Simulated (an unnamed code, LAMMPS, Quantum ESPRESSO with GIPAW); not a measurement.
# NMR parameters of a model of borosilicate glass, Si9B4Na6O27, part 2 of 2

LAMMPS, the unnamed code and Quantum ESPRESSO with GIPAW; PBE.

So far. Step 3 (Electric field gradients): ELF in the ab plane at fractional z = 0.917, with atoms of Si and B and Na and O within 0.2 Å of it. It is the smooth field of the valence electrons, not physical close to the nuclei.

## Step 6: NMR parameters atom by atom

To read the numbers as a spectroscopist would, each atom is sorted by its first and second neighbours.

Reference lines, from the same functional and files: 29Si: δ = (307.6 − σ) / 1.246, zero at TMS, fitted to 11 measured sites in Al2Si2O5(OH)4, Al2SiO5, BaSiO3, Li2Si2O5, LiAlSi2O6, Mg3Si4O10(OH)2, Na2Si2O5, SiO2 and SrLi2SiO4 and others, with a scatter of 1.4 ppm (standard error over the points kept); 11B: δ = (94.1 − σ) / 0.982, zero at BF3·OEt2, fitted to 4 measured sites in BN, Ca(BH4)2, CaB2Si2O8 and Na2Al2B2O7, with a scatter of 0.19 ppm (standard error over the points kept); 23Na: δ = (558.5 − σ) / 1.367, zero at aqueous Na+, fitted to 5 measured sites in Na2S, Na2Si2O5, NaCl, NaF and NaOH, with a scatter of 2.9 ppm (standard error over the points kept); 17O: δ = (263.5 − σ) / 1.182, zero at liquid water, fitted to 7 measured sites in Al2O3, Li2SO4·H2O, MgO, Na2Si2O5 and SiO2, with a scatter of 5.0 ppm (standard error over the points kept). Those crystals were relaxed in atoms and cell by the unnamed code on the PAW set used for this model (soft_1). The σ that goes into the lines is σ_iso plus the shape term of a spherical sample, 7.3 ppm here. The silicon line rests on four-coordinate oxides alone. NaBH4 (an ordered model of a disordered phase, 8 ppm off the line) was left out of the boron fit. Of the shifts, some of 23Na (fitted from 7.17 to 49.8 ppm) lie beyond the fitted range, where the error can exceed the scatter.

The shieldings hold no macroscopic shape term. Neighbours count within bond cut-offs, each next neighbour once, also across a shared edge; Qn counts bridges to any network cation, and angles are those at anions between two network cations; modifiers count anions within a fixed reach (Li 2.6, Na and Ca 3.0, Sr 3.2, Ba 3.4, K 3.45 Å to O), and bonds to H stay out of an anion's mean; (×n) marks like atoms. Qn is a tetrahedron with n bridging anions; a number in brackets is a coordination number. C_Q is for 11B, 23Na and 17O.

| atom | surroundings | further | mean bond (Å) | bridge angle (°) | σ_iso (ppm) | span (ppm) | δ_iso (ppm) | C_Q (MHz) | η_Q |
| --- | --- | --- | --- | --- | --- | --- | --- | --- | --- |
| Si1 | Q4 | next 4 Si | 1.643 | 142 | 429.4 | 16.8 | -103.6 | - | - |
| Si2 | Q3 | next 1 B, 2 Si | 1.641 | 144 | 414.8 | 118.7 | -91.9 | - | - |
| Si3 | Q4 | next 2 B, 2 Si | 1.651 | 128 | 411.8 | 53.9 | -89.5 | - | - |
| Si4 | Q4 | next 1 B, 3 Si | 1.647 | 136 | 416.7 | 57.0 | -93.4 | - | - |
| Si5 | Q4 | next 2 B, 2 Si | 1.633 | 140 | 423.6 | 53.1 | -98.9 | - | - |
| Si6 | Q4 | next 1 B, 3 Si | 1.633 | 144 | 431.7 | 41.0 | -105.4 | - | - |
| Si7 | Q3 | next 2 B, 1 Si | 1.651 | 141 | 420.1 | 137.8 | -96.1 | - | - |
| Si8 | Q4 | next 1 B, 3 Si | 1.640 | 135 | 421.3 | 17.5 | -97.1 | - | - |
| Si9 | Q4 | next 2 B, 2 Si | 1.632 | 138 | 426.6 | 32.3 | -101.4 | - | - |
| B10 | B[4] | next 4 Si | 1.487 | 123 | 87.5 | 11.5 | -0.7 | -0.25 | 0.93 |
| B11 | B[3] | next 2 Si | 1.393 | 122 | 71.5 | 80.9 | 15.6 | 2.30 | 0.75 |
| B12 | B[4] | next 1 B, 3 Si | 1.479 | 138 | 89.9 | 6.9 | -3.2 | -0.38 | 0.48 |
| B13 | B[4] | next 1 B, 3 Si | 1.480 | 139 | 90.0 | 7.4 | -3.3 | -0.36 | 0.38 |
| Na14 | Na[7] | - | 2.513 | - | 536.5 | 39.6 | 10.7 | 4.06 | 0.97 |
| Na15 | Na[4] | - | 2.410 | - | 545.7 | 61.7 | 4.0 | -6.05 | 0.60 |
| Na16 | Na[6] | - | 2.573 | - | 550.4 | 38.6 | 0.6 | -3.28 | 0.88 |
| Na17 | Na[5] | - | 2.486 | - | 545.8 | 37.2 | 4.0 | -4.37 | 0.55 |
| Na18 | Na[4] | - | 2.403 | - | 548.8 | 47.1 | 1.8 | 5.30 | 0.89 |
| Na19 | Na[4] | - | 2.558 | - | 564.3 | 31.4 | -9.6 | 3.98 | 0.28 |
| O20 | bridging B-O-Si | near 2 Na | 1.589 | 112 | 185.8 | - | 59.6 | -5.05 | 0.97 |
| O21 | bridging B-O-Si | near 2 Na | 1.582 | 124 | 175.2 | - | 68.6 | -5.11 | 0.70 |
| O22 | bridging Si-O-Si | near 1 Na | 1.660 | 134 | 186.8 | - | 58.8 | -6.48 | 0.64 |
| O23 | bridging B-O-Si | near 1 Na | 1.536 | 125 | 180.5 | - | 64.1 | -5.89 | 0.96 |
| O24 | bridging Si-O-Si | near 1 Na | 1.637 | 150 | 197.1 | - | 50.0 | -6.72 | 0.09 |
| O25 | bridging B-O-Si | - | 1.530 | 126 | 192.6 | - | 53.8 | -5.90 | 0.45 |
| O26 | bridging B-O-Si | - | 1.554 | 140 | 166.2 | - | 76.1 | -6.88 | 0.20 |
| O27 | non-bridging Si-O | near 3 Na | 1.604 | - | 209.1 | - | 39.9 | -3.89 | 0.67 |
| O28 | bridging Si-O-Si | - | 1.629 | 149 | 199.0 | - | 48.5 | -6.24 | 0.19 |
| O29 | bridging B-O-Si | near 1 Na | 1.533 | 151 | 173.9 | - | 69.7 | -6.91 | 0.21 |
| O30 | bridging B-O-Si | near 1 Na | 1.560 | 116 | 185.3 | - | 60.0 | -5.13 | 0.78 |
| O31 | bridging Si-O-Si | near 1 Na | 1.688 | 123 | 188.9 | - | 56.9 | -5.57 | 0.50 |
| O32 | bridging Si-O-Si | near 2 Na | 1.660 | 162 | 201.7 | - | 46.1 | -6.43 | 0.23 |
| O33 | bridging Si-O-Si | near 1 Na | 1.648 | 159 | 201.8 | - | 46.1 | -6.09 | 0.09 |
| O34 | bridging B-O-B | near 2 Na | 1.457 | 139 | 180.2 | - | 64.3 | -7.17 | 0.29 |
| O35 | bridging Si-O-Si | near 1 Na | 1.655 | 143 | 195.0 | - | 51.8 | -5.90 | 0.33 |
| O36 | bridging B-O-Si | near 1 Na | 1.552 | 119 | 167.0 | - | 75.5 | -4.64 | 0.29 |
| O37 | bridging B-O-Si | near 1 Na | 1.575 | 117 | 184.0 | - | 61.1 | -5.50 | 0.89 |
| O38 | non-bridging B-O | near 2 Na | 1.307 | - | 143.0 | - | 95.8 | 4.81 | 0.08 |
| O39 | bridging Si-O-Si | - | 1.658 | 116 | 193.9 | - | 52.7 | -4.85 | 0.76 |
| O40 | bridging B-O-Si | near 1 Na | 1.545 | 160 | 191.8 | - | 54.5 | -7.03 | 0.25 |
| O41 | bridging B-O-Si | near 1 Na | 1.556 | 131 | 184.9 | - | 60.3 | -5.43 | 0.65 |
| O42 | bridging Si-O-Si | - | 1.628 | 158 | 209.6 | - | 39.4 | -6.90 | 0.07 |
| O43 | non-bridging Si-O | near 3 Na | 1.601 | - | 228.5 | - | 23.4 | -3.11 | 0.15 |
| O44 | bridging B-O-Si | near 1 Na | 1.533 | 143 | 196.0 | - | 50.9 | -6.76 | 0.30 |
| O45 | bridging Si-O-Si | - | 1.638 | 146 | 201.9 | - | 46.0 | -5.91 | 0.18 |
| O46 | bridging Si-O-Si | near 1 Na | 1.665 | 132 | 203.9 | - | 44.3 | -5.97 | 0.36 |

Gathered by surroundings (P_Q = |C_Q| (1 + η²/3)^½):

| nucleus | surroundings | atoms | scale | mean (ppm) | range (ppm) | mean P_Q (MHz) |
| --- | --- | --- | --- | --- | --- | --- |
| 29Si | Q3 | 2 | δ_iso | -94.0 | -96.1 to -91.9 | - |
| 29Si | Q4 | 7 | δ_iso | -98.5 | -105.4 to -89.5 | - |
| 11B | B[3] | 1 | δ_iso | 15.6 | - | 2.51 |
| 11B | B[4] | 3 | δ_iso | -2.4 | -3.3 to -0.7 | 0.35 |
| 23Na | Na[7] | 1 | δ_iso | 10.7 | - | 4.66 |
| 23Na | Na[5] | 1 | δ_iso | 4.0 | - | 4.58 |
| 23Na | Na[6] | 1 | δ_iso | 0.6 | - | 3.67 |
| 23Na | Na[4] | 3 | δ_iso | -1.3 | -9.6 to 4.0 | 5.46 |
| 17O | non-bridging B-O | 1 | δ_iso | 95.8 | - | 4.81 |
| 17O | bridging B-O-B | 1 | δ_iso | 64.3 | - | 7.28 |
| 17O | bridging B-O-Si | 12 | δ_iso | 62.9 | 50.9 to 76.1 | 6.19 |
| 17O | bridging Si-O-Si | 11 | δ_iso | 49.2 | 39.4 to 58.8 | 6.23 |
| 17O | non-bridging Si-O | 2 | δ_iso | 31.7 | 23.4 to 39.9 | 3.65 |

Simulated spectrum: 29Si MAS at 25 kHz, 14.1 T (119.4 MHz), lines broadened by 4 ppm; rigid lattice, with dipolar and J couplings left out.

```csv
δ (ppm),intensity
-72.9,0.00
-74.3,0.00
-75.7,0.00
-77.1,0.01
-78.5,0.01
-79.9,0.01
-81.3,0.01
-82.7,0.02
-84.1,0.03
-85.5,0.06
-87.0,0.16
-88.4,0.38
-89.8,0.61
-91.2,0.76
-92.6,0.84
-94.0,0.83
-95.4,0.90
-96.8,1.00
-96.9,1.00
-98.2,0.93
-99.6,0.81
-101.0,0.76
-102.5,0.77
-103.9,0.78
-105.3,0.66
-106.7,0.39
-108.1,0.16
-109.5,0.06
-110.9,0.03
-112.3,0.02
-113.7,0.01
-115.1,0.01
-116.6,0.01
-118.0,0.01
-119.4,0.00
-120.8,0.00
-122.1,0.00
```

Well-separated maxima, weaker and overlapping ones left out (ppm: height): -96.9: 1.00.

Simulated spectrum: 11B fast MAS, 18.8 T (256.9 MHz), central transition to second order, lines broadened by 1.8 ppm; rigid lattice, with dipolar and J couplings and satellite transitions left out.

δ (ppm), intensity and a bar:
```
     23.5       0.00 
     22.5       0.00 
     21.5       0.00 
     20.5       0.00 
     19.5       0.00 
     18.5       0.00 
     17.5       0.01 
     16.5       0.02 #
     15.5       0.09 ###
     14.5       0.18 #####
     13.5       0.27 ########
     13.2       0.27 ########
     12.5       0.24 #######
     11.5       0.13 ####
     10.5       0.06 ##
      9.5       0.02 #
      8.5       0.01 
      7.5       0.00 
      6.5       0.00 
      5.5       0.01 
      4.5       0.01 
      3.5       0.01 
      2.5       0.01 
      1.5       0.03 #
      0.5       0.13 ####
     -0.4       0.47 ##############
     -0.8       0.52 ################
     -1.4       0.42 #############
     -2.4       0.61 ##################
     -3.3       1.00 ##############################
     -3.4       0.97 #############################
     -4.4       0.33 ##########
     -5.4       0.05 ##
     -6.4       0.02 #
     -7.4       0.01 
     -8.4       0.01 
     -9.4       0.01 
    -10.4       0.00 
    -11.3       0.00
```

Well-separated maxima, weaker and overlapping ones left out (ppm: height): 13.2: 0.27, -0.8: 0.52, -3.3: 1.00.

## Step 7: Beside measured glasses

The compositions differ from the model's, so these are comparisons of like units and no test of the model as a whole.

| nucleus | unit | quantity | model, mean | atoms | measured | in | source |
| --- | --- | --- | --- | --- | --- | --- | --- |
| 11B | B[3] | δ_iso | 15.6 ppm | 1 | 17.4 ppm | 0.124Na2O–0.124CaO–0.501B2O3–0.251SiO2 | “Improved Magnetization Transfers among Quadrupolar Nuclei in Two-Dimensional Homonuclear Correlation NMR Experiments Applied to Inorganic Network Structures” (2020; pmc:7024165) |
| 11B | B[3] | P_Q | 2.51 MHz | 1 | 2.66 MHz | 0.124Na2O–0.124CaO–0.501B2O3–0.251SiO2 | “Improved Magnetization Transfers among Quadrupolar Nuclei in Two-Dimensional Homonuclear Correlation NMR Experiments Applied to Inorganic Network Structures” (2020; pmc:7024165) |
| 11B | B[4] | δ_iso | -2.4 ppm | 3 | 0.4 ppm | 0.124Na2O–0.124CaO–0.501B2O3–0.251SiO2 | “Improved Magnetization Transfers among Quadrupolar Nuclei in Two-Dimensional Homonuclear Correlation NMR Experiments Applied to Inorganic Network Structures” (2020; pmc:7024165) |

## Step 8: Outcome

```json
{"non-bridging anions per network cation": "0.23", "share of four-coordinate boron": "3 of 4", "29Si in Q3": "2 atoms, mean δ_iso -94.0 ppm", "29Si in Q4": "7 atoms, mean δ_iso -98.5 ppm", "11B, B with 3 neighbours": "1 atom, mean δ_iso 15.6 ppm, mean P_Q 2.51 MHz", "11B, B with 4 neighbours": "3 atoms, mean δ_iso -2.4 ppm, mean P_Q 0.35 MHz", "23Na, Na with 7 neighbours": "1 atom, mean δ_iso 10.7 ppm, mean P_Q 4.66 MHz", "23Na, Na with 5 neighbours": "1 atom, mean δ_iso 4.0 ppm, mean P_Q 4.58 MHz", "23Na, Na with 6 neighbours": "1 atom, mean δ_iso 0.6 ppm, mean P_Q 3.67 MHz", "23Na, Na with 4 neighbours": "3 atoms, mean δ_iso -1.3 ppm, mean P_Q 5.46 MHz", "17O, non-bridging B-O": "1 atom, mean δ_iso 95.8 ppm, mean P_Q 4.81 MHz", "17O, bridging B-O-B": "1 atom, mean δ_iso 64.3 ppm, mean P_Q 7.28 MHz", "17O, bridging B-O-Si": "12 atoms, mean δ_iso 62.9 ppm, mean P_Q 6.19 MHz", "17O, bridging Si-O-Si": "11 atoms, mean δ_iso 49.2 ppm, mean P_Q 6.23 MHz", "17O, non-bridging Si-O": "2 atoms, mean δ_iso 31.7 ppm, mean P_Q 3.65 MHz"}
```

In words: The 46 atoms fall into 13 classes of surroundings; 29Si covers δ_iso -105.4 to -89.5 ppm over Q3 and Q4. The mean 29Si shift falls with the number of bridging anions, by 4 ppm per bridge from Q3 to Q4, the order on which Qn assignments rest, though the sites also differ in their next neighbours, which move the shift too. Higher coordination shields B: the mean shift drops by 18 ppm for each further neighbour, judged on single atoms in some classes. Planar BO3 has the far larger coupling (P_Q 2.5 against 0.3 MHz), which broadens its line and pulls it towards the narrow BO4 line, the more so the weaker the magnet. The 23Na classes overlap, and bond length explains only part of their spread (correlation with the shift -0.36 over 6 atoms). Non-bridging oxygens have smaller couplings than bridging ones (mean P_Q 4.0 against 6.3 MHz), as their bonds to the modifiers are more ionic. Over the 7 sites of class Q4, δ_iso falls with the mean bridging angle, by 1.0 ppm for each degree (correlation -0.94; few points, so a rough guide). The cell shrank by 8.7 % in volume. Of the shifts compared, 11B in B[4] lies farthest from the measured value, by 2.8 ppm, and 11B in B[3] nearest, by 1.8 ppm. A cell this small, quenched at 10 K/ps, samples local units but gives no reliable shares of them. Strain and the lack of motion tend to raise the couplings of tetrahedral and modifier sites above measured ones. In tests on four oxide crystals this set-up gave field gradients 4 to 9 % above those of a second PAW code at oxygen, and 6 % below at Al in corundum. The response used a single k-point, (¼, ¼, ¼). In tests on three oxide cells of about 25 atoms that left errors of 1 to 3.5 ppm on Si and Al, under 1 ppm on B, Li and H and 5 to 12 ppm on O (r.m.s., against a shifted 2×2×2 mesh); other nuclei were not tested. Spans missed by up to 10 ppm on Si and Al and by tens of ppm on O, so none are given for anions.

Measured cost of this study's runs, whether or not they are used above (Na6Si9B4O27, 46 atoms), on shared hosts:

| program | run | level | k-mesh | cutoff | hardware | wall time |
| --- | --- | --- | --- | --- | --- | --- |
| unnamed code | cell relaxation | PBE | 2×2×2 | 420 eV | 4 threads of Arm Neoverse V1 | 6.1 min |
| unnamed code | SCF and fields at the nuclei | PBE | 2×2×2 | 420 eV | 4 threads of Arm Neoverse V1 | 35 s |

Each time is that of one step. Some steps read the files of earlier runs, which need not all be listed here.

[Logs are printed without paths, hosts, clocks, repeated set-up lines and the standing remarks that a program may print on its own settings, such as how far it seeks lower states.]

[Hosts, paths, dates, database ids (printed as entryN), source tags and the programs' standing remarks are cut or masked in the printed files.]

[Where a shifted k mesh is named, it is that of the shielding runs; field gradients and relaxations by the unnamed code can have run on the unshifted mesh.]

[This study's Quantum ESPRESSO runs used a patched development version (8.0dev).]
